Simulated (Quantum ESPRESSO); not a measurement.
# AlAs: band edges against volume

How do the gap and the masses of AlAs follow its volume? The cell was relaxed beforehand at this level; its volume lies 3.6 % over that of the starting entry.

Calculated with Quantum ESPRESSO 7.5; DFT PBE, scalar-relativistic, plane waves, PseudoDojo norm-conserving pseudopotentials, table sr-pbe-0.4.1-standard.

## 1. The structure

Symmetry: F-43m, No. 216, cubic system. The conventional cell has a = 5.727 Å, b = 5.727 Å, c = 5.727 Å, α = 90.00°, β = 90.00°, γ = 90.00°. Nearest to Al lie 4 As at 2.48 Å. Nearest to As lie 4 Al at 2.48 Å. Farther neighbours are not listed.

Structure file:

```cif
data_structure
_symmetry_space_group_name_H-M 'F-43m'
_symmetry_Int_Tables_number 216
_cell_length_a 5.7275
_cell_length_b 5.7275
_cell_length_c 5.7275
_cell_angle_alpha 90.000
_cell_angle_beta 90.000
_cell_angle_gamma 90.000
_cell_volume 187.88
loop_
_atom_site_label
_atom_site_type_symbol
_atom_site_symmetry_multiplicity
_atom_site_Wyckoff_symbol
_atom_site_fract_x
_atom_site_fract_y
_atom_site_fract_z
_atom_site_occupancy
Al1 Al 4 a 0.00000 0.00000 0.00000 1
As1 As 4 c 0.25000 0.25000 0.25000 1
```

## 2. Ground state

The ground state of the cell from which the strained cells are made.

Contents of scf.in:

```
&control
   calculation = 'scf'
   prefix = 'x'
   outdir = './tmp'
   pseudo_dir = './pseudo'
   tprnfor = .true.
   tstress = .true.
/
&system
   ibrav = 0
   nat = 2
   ntyp = 2
   ecutwfc = 84.0
   occupations = 'fixed'
   nbnd = 11
/
&electrons
   conv_thr = 1.0d-12
   mixing_beta = 0.7
   electron_maxstep = 100
/
ATOMIC_SPECIES
 Al     26.9815  Al.upf
 As     74.9216  As.upf
CELL_PARAMETERS angstrom
     0.000000000    2.863733927    2.863733927
     2.863733927    0.000000000    2.863733927
     2.863733927    2.863733927    0.000000000
ATOMIC_POSITIONS crystal
 Al     0.000000000   0.000000000   0.000000000
 As     0.750000000   0.750000000   0.750000000
K_POINTS automatic
 6 6 6 0 0 0
```

Launch:

```
> OMP_NUM_THREADS=1 mpirun -n 4 pw.x -nk 4 -in scf.in > scf.out
```

The log of the run:

```text
Program PWSCF v.7.5

     This program is part of the open-source Quantum ESPRESSO suite
     for quantum simulation of materials; please cite
         "P. Giannozzi et al., J. Phys.:Condens. Matter 21 395502 (2009);
         "P. Giannozzi et al., J. Phys.:Condens. Matter 29 465901 (2017);
         "P. Giannozzi et al., J. Chem. Phys. 152 154105 (2020);
     in publications or presentations arising from this work. More details at

     Message from routine setup:
[...]
Total force =     0.000000     Total SCF correction =     0.000000

     Computing stress (Cartesian axis) and pressure

          total   stress  (Ry/bohr**3)                   (kbar)     P=        0.27
   0.00000180   0.00000000   0.00000000            0.27        0.00        0.00
   0.00000000   0.00000180   0.00000000            0.00        0.27        0.00
   0.00000000   0.00000000   0.00000180            0.00        0.00        0.27

     Writing all to output data dir ./tmp/x.save/ :
     XML data file, charge density, pseudopotentials, collected wavefunctions

   JOB DONE.
[key lines of the parts left out:]
!    total energy              =    -216.83984291 Ry
convergence has been achieved in  10 iterations
```

The job ended after 4.4 s (4 MPI ranks of Arm Neoverse V2, shared host; peak memory 0.08 GiB; 17 s of CPU time).

This step gave:

```
free energy                  : -2950.2564 eV
energy per atom              : -1475.1282 eV
volume per atom              : 23.49 Å³
pressure                     : 0.02700 GPa
gap on the ground-state mesh : 1.495 eV
```

At this level the gap is 1.50 eV on the k-mesh of the self-consistent run, which can miss the band edges.

## 3. Cell, V/V0 = 1

The unstrained member of the series.

Changes to scf.in since step 2:

```diff
@@ -13,7 +13,8 @@
    ecutwfc = 84.0
-   occupations = 'fixed'
-   nbnd = 11
+   occupations = 'smearing'
+   smearing = 'gaussian'
+   degauss = 0.001
 /
 &electrons
-   conv_thr = 1.0d-12
+   conv_thr = 1.0d-10
    mixing_beta = 0.7
```

The log of the run:

```text
[banner, memory and clock lines left out]
Program PWSCF v.7.5

     Message from routine setup:
     using ibrav=0 with symmetry is DISCOURAGED, use correct ibrav instead

     G-vector sticks info

     bravais-lattice index     =            0
     lattice parameter (alat)  =       7.6533  a.u.
     unit-cell volume          =     316.9747 (a.u.)^3
     number of atoms/cell      =            2
     number of atomic types    =            2
[...]
Total force =     0.000000     Total SCF correction =     0.000000

     Computing stress (Cartesian axis) and pressure

          total   stress  (Ry/bohr**3)                   (kbar)     P=        0.26
   0.00000177   0.00000000   0.00000000            0.26        0.00        0.00
   0.00000000   0.00000177   0.00000000            0.00        0.26        0.00
   0.00000000   0.00000000   0.00000177            0.00        0.00        0.26

     XML data file, charge density, pseudopotentials, collected wavefunctions
[key lines of the parts left out:]
!    total energy              =    -216.83984291 Ry
the Fermi energy is     6.5179 ev
convergence has been achieved in   9 iterations
```

Wall time 4.6 s (4 MPI ranks); peak memory 0.08 GiB; 18 s of CPU time.

The pressure is 0.03 GPa.

The run ends at a pressure of 0.03 GPa.

## 4. Band edges, V/V0 = 1

The curvature is taken from levels at small steps around each extremum, in 13 directions and at two step lengths.

Contents of bands.in:

```
&control
  verbosity = 'high'
   calculation = 'bands'
   prefix = 'x'
   outdir = './tmp'
   pseudo_dir = './pseudo'
/
&system
  nbnd = 17
   ibrav = 0
   nat = 2
   ntyp = 2
   ecutwfc = 84.0
   occupations = 'smearing'
   smearing = 'gaussian'
   degauss = 0.001
/
&electrons
  diago_full_acc = .true.
  diago_thr_init = 1.0d-9
   conv_thr = 1.0d-10
   mixing_beta = 0.7
   electron_maxstep = 100
/
ATOMIC_SPECIES
 Al     26.9815  Al.upf
 As     74.9216  As.upf
CELL_PARAMETERS angstrom
     0.000000000    2.863733927    2.863733927
     2.863733927    0.000000000    2.863733927
     2.863733927    2.863733927    0.000000000
ATOMIC_POSITIONS crystal
 Al     0.000000000   0.000000000   0.000000000
 As     0.750000000   0.750000000   0.750000000
K_POINTS crystal
 212
   0.000000000 -0.500000000 -0.500000000 1
   0.000000000 -0.481768904 -0.481768904 1
   0.018231096 -0.500000000 -0.481768904 1
   0.018231096 -0.481768904 -0.500000000 1
   0.012891332 -0.487108668 -0.474217336 1
  -0.012891332 -0.487108668 -0.500000000 1
   0.012891332 -0.474217336 -0.487108668 1
  -0.012891332 -0.500000000 -0.487108668 1
      [... 204 more points cut here ...]
```

Launch:

```
> OMP_NUM_THREADS=1 mpirun -n 4 pw.x -nk 4 -in bands.in > bands.out
```

The log of the run:

```text
[banner, memory and clock lines left out]
Program PWSCF v.7.5

     Atomic positions and unit cell read from directory:
     ./tmp/x.save/

     Message from routine setup:
     using ibrav=0 with symmetry is DISCOURAGED, use correct ibrav instead

     G-vector sticks info

     bravais-lattice index     =            0
     lattice parameter (alat)  =       7.6533  a.u.
     unit-cell volume          =     316.9747 (a.u.)^3
     number of atoms/cell      =            2
     number of atomic types    =            2
     number of electrons       =        18.00
[...]
k =-0.6813-0.0000 0.0000 (  4120 PWs)   bands (ev):

   -28.3266 -28.3243 -28.3243 -28.3167 -28.3155  -3.7112   0.8322   4.0325
[...]
18.9429

          k =-0.7071 0.0258 0.0000 (  4124 PWs)   bands (ev):

[...]
19.2227

          k =-0.7071 0.0000 0.0258 (  4124 PWs)   bands (ev):

[...]
19.2227

     [... levels at further points cut ...]
          k = 0.0112-0.0112-0.0112 (  4111 PWs)   bands (ev):

   -28.3259 -28.3259 -28.3259 -28.3162 -28.3162  -5.5511   6.0833   6.1202
     6.1202   7.9269  10.3581  10.3615  10.3615  14.8408  15.0795  15.0795
    17.4468

     XML data file, pseudopotentials, collected wavefunctions
```

Elapsed: 39 s, on 4 MPI ranks; peak memory 0.08 GiB.

Principal masses from central differences at 0.008 and 0.03 1/Å; none where several bands meet, where no mass tensor could be fitted or where the gap at the point is too small for a parabola; 0.04 and 0.08 1/Å away from Γ, extrapolated to zero step, since the plane-wave count jumps with k. Band extrema:

| band | point | k1 | k2 | k3 | valleys in the zone | degeneracy | E - E_VBM (eV) | direct gap there (eV) | m1 (m_e) | m2 (m_e) | m3 (m_e) | DOS mass of one valley (m_e) | conductivity mass (m_e) | non-parabolicity (1/eV) |
| --- | --- | --- | --- | --- | --- | --- | --- | --- | --- | --- | --- | --- | --- | --- |
| conduction | X | 0 | 0.5 | 0.5 | 3 | 1 | 1.495 | 3.59 | 0.243 | 0.243 | 0.895 | 0.375 | 0.321 | - |
| conduction | Γ | 0 | 0 | 0 | 1 | 1 | 1.771 | 1.771 | 0.103 | 0.103 | 0.103 | 0.103 | 0.103 | 0.69 |
| conduction | L | 0 | 0 | 0.5 | 4 | 1 | 2.012 | 2.812 | 0.141 | 0.141 | 1.65 | 0.321 | 0.203 | - |
| valence | Γ | 0 | 0 | 0 | 1 | 3 | 0 | 1.771 | - | - | - | - | - | - |

The gap is 1.495 eV. Spin–orbit coupling, left out, would remix the top valence bands.

## 5. Cell, V/V0 = 0.98

The volume is imposed; shape and ions relax where symmetry leaves them free.

The cell differs from the one that the last finished run ended in (a 4.050 → 4.023 Å, b 4.050 → 4.023 Å, c 4.050 → 4.023 Å).

Changes to scf.in since step 3:

```diff
@@ -26,5 +26,5 @@
 CELL_PARAMETERS angstrom
-     0.000000000    2.863733927    2.863733927
-     2.863733927    0.000000000    2.863733927
-     2.863733927    2.863733927    0.000000000
+     0.000000000    2.844513657    2.844513657
+     2.844513657    0.000000000    2.844513657
+     2.844513657    2.844513657    0.000000000
 ATOMIC_POSITIONS crystal
```

Launch:

```
> OMP_NUM_THREADS=1 mpirun -n 4 pw.x -nk 4 -in scf.in > scf.out
```

The log of the run:

```text
[banner, memory and clock lines left out]
Program PWSCF v.7.5

     Message from routine setup:
     using ibrav=0 with symmetry is DISCOURAGED, use correct ibrav instead

     G-vector sticks info

     bravais-lattice index     =            0
     lattice parameter (alat)  =       7.6019  a.u.
     unit-cell volume          =     310.6352 (a.u.)^3
     number of atoms/cell      =            2
     number of atomic types    =            2
[...]
Total force =     0.000000     Total SCF correction =     0.000000

     Computing stress (Cartesian axis) and pressure

          total   stress  (Ry/bohr**3)                   (kbar)     P=       14.50
   0.00009860   0.00000000  -0.00000000           14.50        0.00       -0.00
   0.00000000   0.00009860  -0.00000000            0.00       14.50       -0.00
  -0.00000000  -0.00000000   0.00009860           -0.00       -0.00       14.50

     XML data file, charge density, pseudopotentials, collected wavefunctions
[key lines of the parts left out:]
!    total energy              =    -216.83952787 Ry
the Fermi energy is     6.8580 ev
convergence has been achieved in   9 iterations
```

It took 4.5 s on 4 MPI ranks; peak memory 0.17 GiB.

The pressure is 1.45 GPa.

The run ends at a pressure of 1.45 GPa.

## 6. Band edges, V/V0 = 0.98

Contents of bands.in:

```
&control
  verbosity = 'high'
   calculation = 'bands'
   prefix = 'x'
   outdir = './tmp'
   pseudo_dir = './pseudo'
/
&system
  nbnd = 17
   ibrav = 0
   nat = 2
   ntyp = 2
   ecutwfc = 84.0
   occupations = 'smearing'
   smearing = 'gaussian'
   degauss = 0.001
/
&electrons
  diago_full_acc = .true.
  diago_thr_init = 1.0d-9
   conv_thr = 1.0d-10
   mixing_beta = 0.7
   electron_maxstep = 100
/
ATOMIC_SPECIES
 Al     26.9815  Al.upf
 As     74.9216  As.upf
CELL_PARAMETERS angstrom
     0.000000000    2.844513657    2.844513657
     2.844513657    0.000000000    2.844513657
     2.844513657    2.844513657    0.000000000
ATOMIC_POSITIONS crystal
 Al     0.000000000   0.000000000   0.000000000
 As     0.750000000   0.750000000   0.750000000
K_POINTS crystal
 212
   0.000000000  0.500000000  0.500000000 1
   0.000000000  0.518108736  0.518108736 1
   0.018108736  0.500000000  0.518108736 1
   0.018108736  0.518108736  0.500000000 1
   0.012804810  0.512804810  0.525609621 1
  -0.012804810  0.512804810  0.500000000 1
   0.012804810  0.525609621  0.512804810 1
  -0.012804810  0.500000000  0.512804810 1
      [... 204 more points cut here ...]
```

Launch:

```
> OMP_NUM_THREADS=1 mpirun -n 4 pw.x -nk 4 -in bands.in > bands.out
```

The log of the run:

```text
[banner, memory and clock lines left out]
Program PWSCF v.7.5

     Atomic positions and unit cell read from directory:
     ./tmp/x.save/

     Message from routine setup:
     using ibrav=0 with symmetry is DISCOURAGED, use correct ibrav instead

     G-vector sticks info

     bravais-lattice index     =            0
     lattice parameter (alat)  =       7.6019  a.u.
     unit-cell volume          =     310.6352 (a.u.)^3
     number of atoms/cell      =            2
     number of atomic types    =            2
     number of electrons       =        18.00
[...]
k = 0.7327-0.0000 0.0000 (  4056 PWs)   bands (ev):

   -28.1102 -28.1077 -28.1077 -28.0994 -28.0981  -3.5390   0.9827   4.2065
[...]
19.2511

          k = 0.7071 0.0256 0.0000 (  4058 PWs)   bands (ev):

[...]
19.5405

          k = 0.7071 0.0000 0.0256 (  4058 PWs)   bands (ev):

[...]
19.5405

     [... levels at further points cut ...]
          k = 0.0111-0.0111-0.0111 (  4015 PWs)   bands (ev):

   -28.1095 -28.1095 -28.1095 -28.0989 -28.0989  -5.4428   6.3034   6.3386
     6.3386   8.3002  10.6110  10.6144  10.6144  15.1667  15.3388  15.3388
    17.7352

     XML data file, pseudopotentials, collected wavefunctions
```

Wall time 39 s (4 MPI ranks); peak memory 0.17 GiB; 2.6 min of CPU time.

Principal masses from central differences at 0.008 and 0.03 1/Å; none where several bands meet, where no mass tensor could be fitted or where the gap at the point is too small for a parabola; 0.04 and 0.08 1/Å away from Γ, extrapolated to zero step, since the plane-wave count jumps with k. Band extrema:

| band | point | k1 | k2 | k3 | valleys in the zone | degeneracy | E - E_VBM (eV) | direct gap there (eV) | m1 (m_e) | m2 (m_e) | m3 (m_e) | DOS mass of one valley (m_e) | conductivity mass (m_e) | non-parabolicity (1/eV) |
| --- | --- | --- | --- | --- | --- | --- | --- | --- | --- | --- | --- | --- | --- | --- |
| conduction | X | 0 | 0.5 | 0.5 | 3 | 1 | 1.462 | 3.601 | 0.24 | 0.24 | 0.869 | 0.369 | 0.316 | - |
| conduction | Γ | 0 | 0 | 0 | 1 | 1 | 1.928 | 1.928 | 0.109 | 0.109 | 0.109 | 0.109 | 0.109 | 0.65 |
| conduction | L | 0 | 0.5 | 0 | 4 | 1 | 2.086 | 2.9 | 0.143 | 0.143 | 1.65 | 0.323 | 0.205 | - |
| valence | Γ | 0 | 0 | 0 | 1 | 3 | 0 | 1.928 | - | - | - | - | - | - |

The gap is 1.462 eV, -33 meV against the first member of the series.

## 7. Cell, V/V0 = 1.02

The cell differs from the one that the last finished run ended in (a 4.023 → 4.077 Å, b 4.023 → 4.077 Å, c 4.023 → 4.077 Å).

Changes to scf.in since step 5:

```diff
@@ -26,5 +26,5 @@
 CELL_PARAMETERS angstrom
-     0.000000000    2.844513657    2.844513657
-     2.844513657    0.000000000    2.844513657
-     2.844513657    2.844513657    0.000000000
+     0.000000000    2.882699605    2.882699605
+     2.882699605    0.000000000    2.882699605
+     2.882699605    2.882699605    0.000000000
 ATOMIC_POSITIONS crystal
```

Launch:

```
> OMP_NUM_THREADS=1 mpirun -n 4 pw.x -nk 4 -in scf.in > scf.out
```

The log of the run:

```text
[banner, memory and clock lines left out]
Program PWSCF v.7.5

     Message from routine setup:
     using ibrav=0 with symmetry is DISCOURAGED, use correct ibrav instead

     G-vector sticks info

     bravais-lattice index     =            0
     lattice parameter (alat)  =       7.7039  a.u.
     unit-cell volume          =     323.3142 (a.u.)^3
     number of atoms/cell      =            2
     number of atomic types    =            2
[...]
Total force =     0.000000     Total SCF correction =     0.000000

     Computing stress (Cartesian axis) and pressure

          total   stress  (Ry/bohr**3)                   (kbar)     P=      -12.54
  -0.00008528  -0.00000000  -0.00000000          -12.54       -0.00       -0.00
  -0.00000000  -0.00008528  -0.00000000           -0.00      -12.54       -0.00
   0.00000000  -0.00000000  -0.00008528            0.00       -0.00      -12.54

     XML data file, charge density, pseudopotentials, collected wavefunctions
[key lines of the parts left out:]
!    total energy              =    -216.83957572 Ry
the Fermi energy is     6.1889 ev
convergence has been achieved in   9 iterations
```

Wall time 4.5 s (4 MPI ranks); peak memory 0.18 GiB; 18 s of CPU time.

The pressure is -1.25 GPa.

The run ends at a pressure of -1.25 GPa.

## 8. Band edges, V/V0 = 1.02

Contents of bands.in:

```
&control
  verbosity = 'high'
   calculation = 'bands'
   prefix = 'x'
   outdir = './tmp'
   pseudo_dir = './pseudo'
/
&system
  nbnd = 17
   ibrav = 0
   nat = 2
   ntyp = 2
   ecutwfc = 84.0
   occupations = 'smearing'
   smearing = 'gaussian'
   degauss = 0.001
/
&electrons
  diago_full_acc = .true.
  diago_thr_init = 1.0d-9
   conv_thr = 1.0d-10
   mixing_beta = 0.7
   electron_maxstep = 100
/
ATOMIC_SPECIES
 Al     26.9815  Al.upf
 As     74.9216  As.upf
CELL_PARAMETERS angstrom
     0.000000000    2.882699605    2.882699605
     2.882699605    0.000000000    2.882699605
     2.882699605    2.882699605    0.000000000
ATOMIC_POSITIONS crystal
 Al     0.000000000   0.000000000   0.000000000
 As     0.750000000   0.750000000   0.750000000
K_POINTS crystal
 212
   0.000000000  0.500000000  0.500000000 1
   0.000000000  0.518351836  0.518351836 1
   0.018351836  0.500000000  0.518351836 1
   0.018351836  0.518351836  0.500000000 1
   0.012976707  0.512976707  0.525953415 1
  -0.012976707  0.512976707  0.500000000 1
   0.012976707  0.525953415  0.512976707 1
  -0.012976707  0.500000000  0.512976707 1
      [... 204 more points cut here ...]
```

Launch:

```
> OMP_NUM_THREADS=1 mpirun -n 4 pw.x -nk 4 -in bands.in > bands.out
```

The log of the run:

```text
[banner, memory and clock lines left out]
Program PWSCF v.7.5

     Atomic positions and unit cell read from directory:
     ./tmp/x.save/

     Message from routine setup:
     using ibrav=0 with symmetry is DISCOURAGED, use correct ibrav instead

     G-vector sticks info

     bravais-lattice index     =            0
     lattice parameter (alat)  =       7.7039  a.u.
     unit-cell volume          =     323.3142 (a.u.)^3
     number of atoms/cell      =            2
     number of atomic types    =            2
     number of electrons       =        18.00
[...]
k = 0.7331-0.0000 0.0000 (  4184 PWs)   bands (ev):

   -28.5358 -28.5337 -28.5337 -28.5267 -28.5256  -3.8772   0.6873   3.8654
[...]
18.6452

          k = 0.7071 0.0260-0.0000 (  4192 PWs)   bands (ev):

[...]
18.7951

          k = 0.7071-0.0000 0.0260 (  4192 PWs)   bands (ev):

[...]
18.7951

     [... levels at further points cut ...]
          k = 0.0112-0.0112-0.0112 (  4279 PWs)   bands (ev):

   -28.5352 -28.5352 -28.5352 -28.5263 -28.5263  -5.6558   5.8714   5.9103
     5.9103   7.5675  10.1143  10.1178  10.1178  14.5274  14.8295  14.8295
    17.1686

     XML data file, pseudopotentials, collected wavefunctions
```

Run time: 40 s. Hardware: 4 MPI ranks; peak memory 0.18 GiB.

Principal masses from central differences at 0.008 and 0.03 1/Å; none where several bands meet, where no mass tensor could be fitted or where the gap at the point is too small for a parabola; 0.04 and 0.08 1/Å away from Γ, extrapolated to zero step, since the plane-wave count jumps with k. Band extrema:

```csv
band,point,k1,k2,k3,valleys in the zone,degeneracy,E - E_VBM (eV),direct gap there (eV),m1 (m_e),m2 (m_e),m3 (m_e),DOS mass of one valley (m_e),conductivity mass (m_e),non-parabolicity (1/eV)
conduction,X,0,0.5,0.5,3,1,1.526,3.579,0.246,0.246,0.923,0.382,0.325,-
conduction,Γ,0,0,0,1,1,1.62,1.62,0.0961,0.0961,0.0961,0.0961,0.0961,0.73
conduction,L,0,0.5,0,4,1,1.94,2.727,0.14,0.14,1.66,0.319,0.202,-
valence,Γ,0,0,0,1,3,0,1.62,-,-,-,-,-,-
```

The gap is 1.526 eV, +31 meV against the first member of the series.

[end of part 1 of 3]

[Launcher and loader lines and one remark on files are left out of these logs.]

[Logs are printed without paths, hosts, clocks, repeated set-up lines and the standing remarks that a program may print on its own settings, such as how far it seeks lower states.]

[Hosts, paths, dates, database ids (printed as entryN), source tags and the programs' standing remarks are cut or masked in the printed files.]
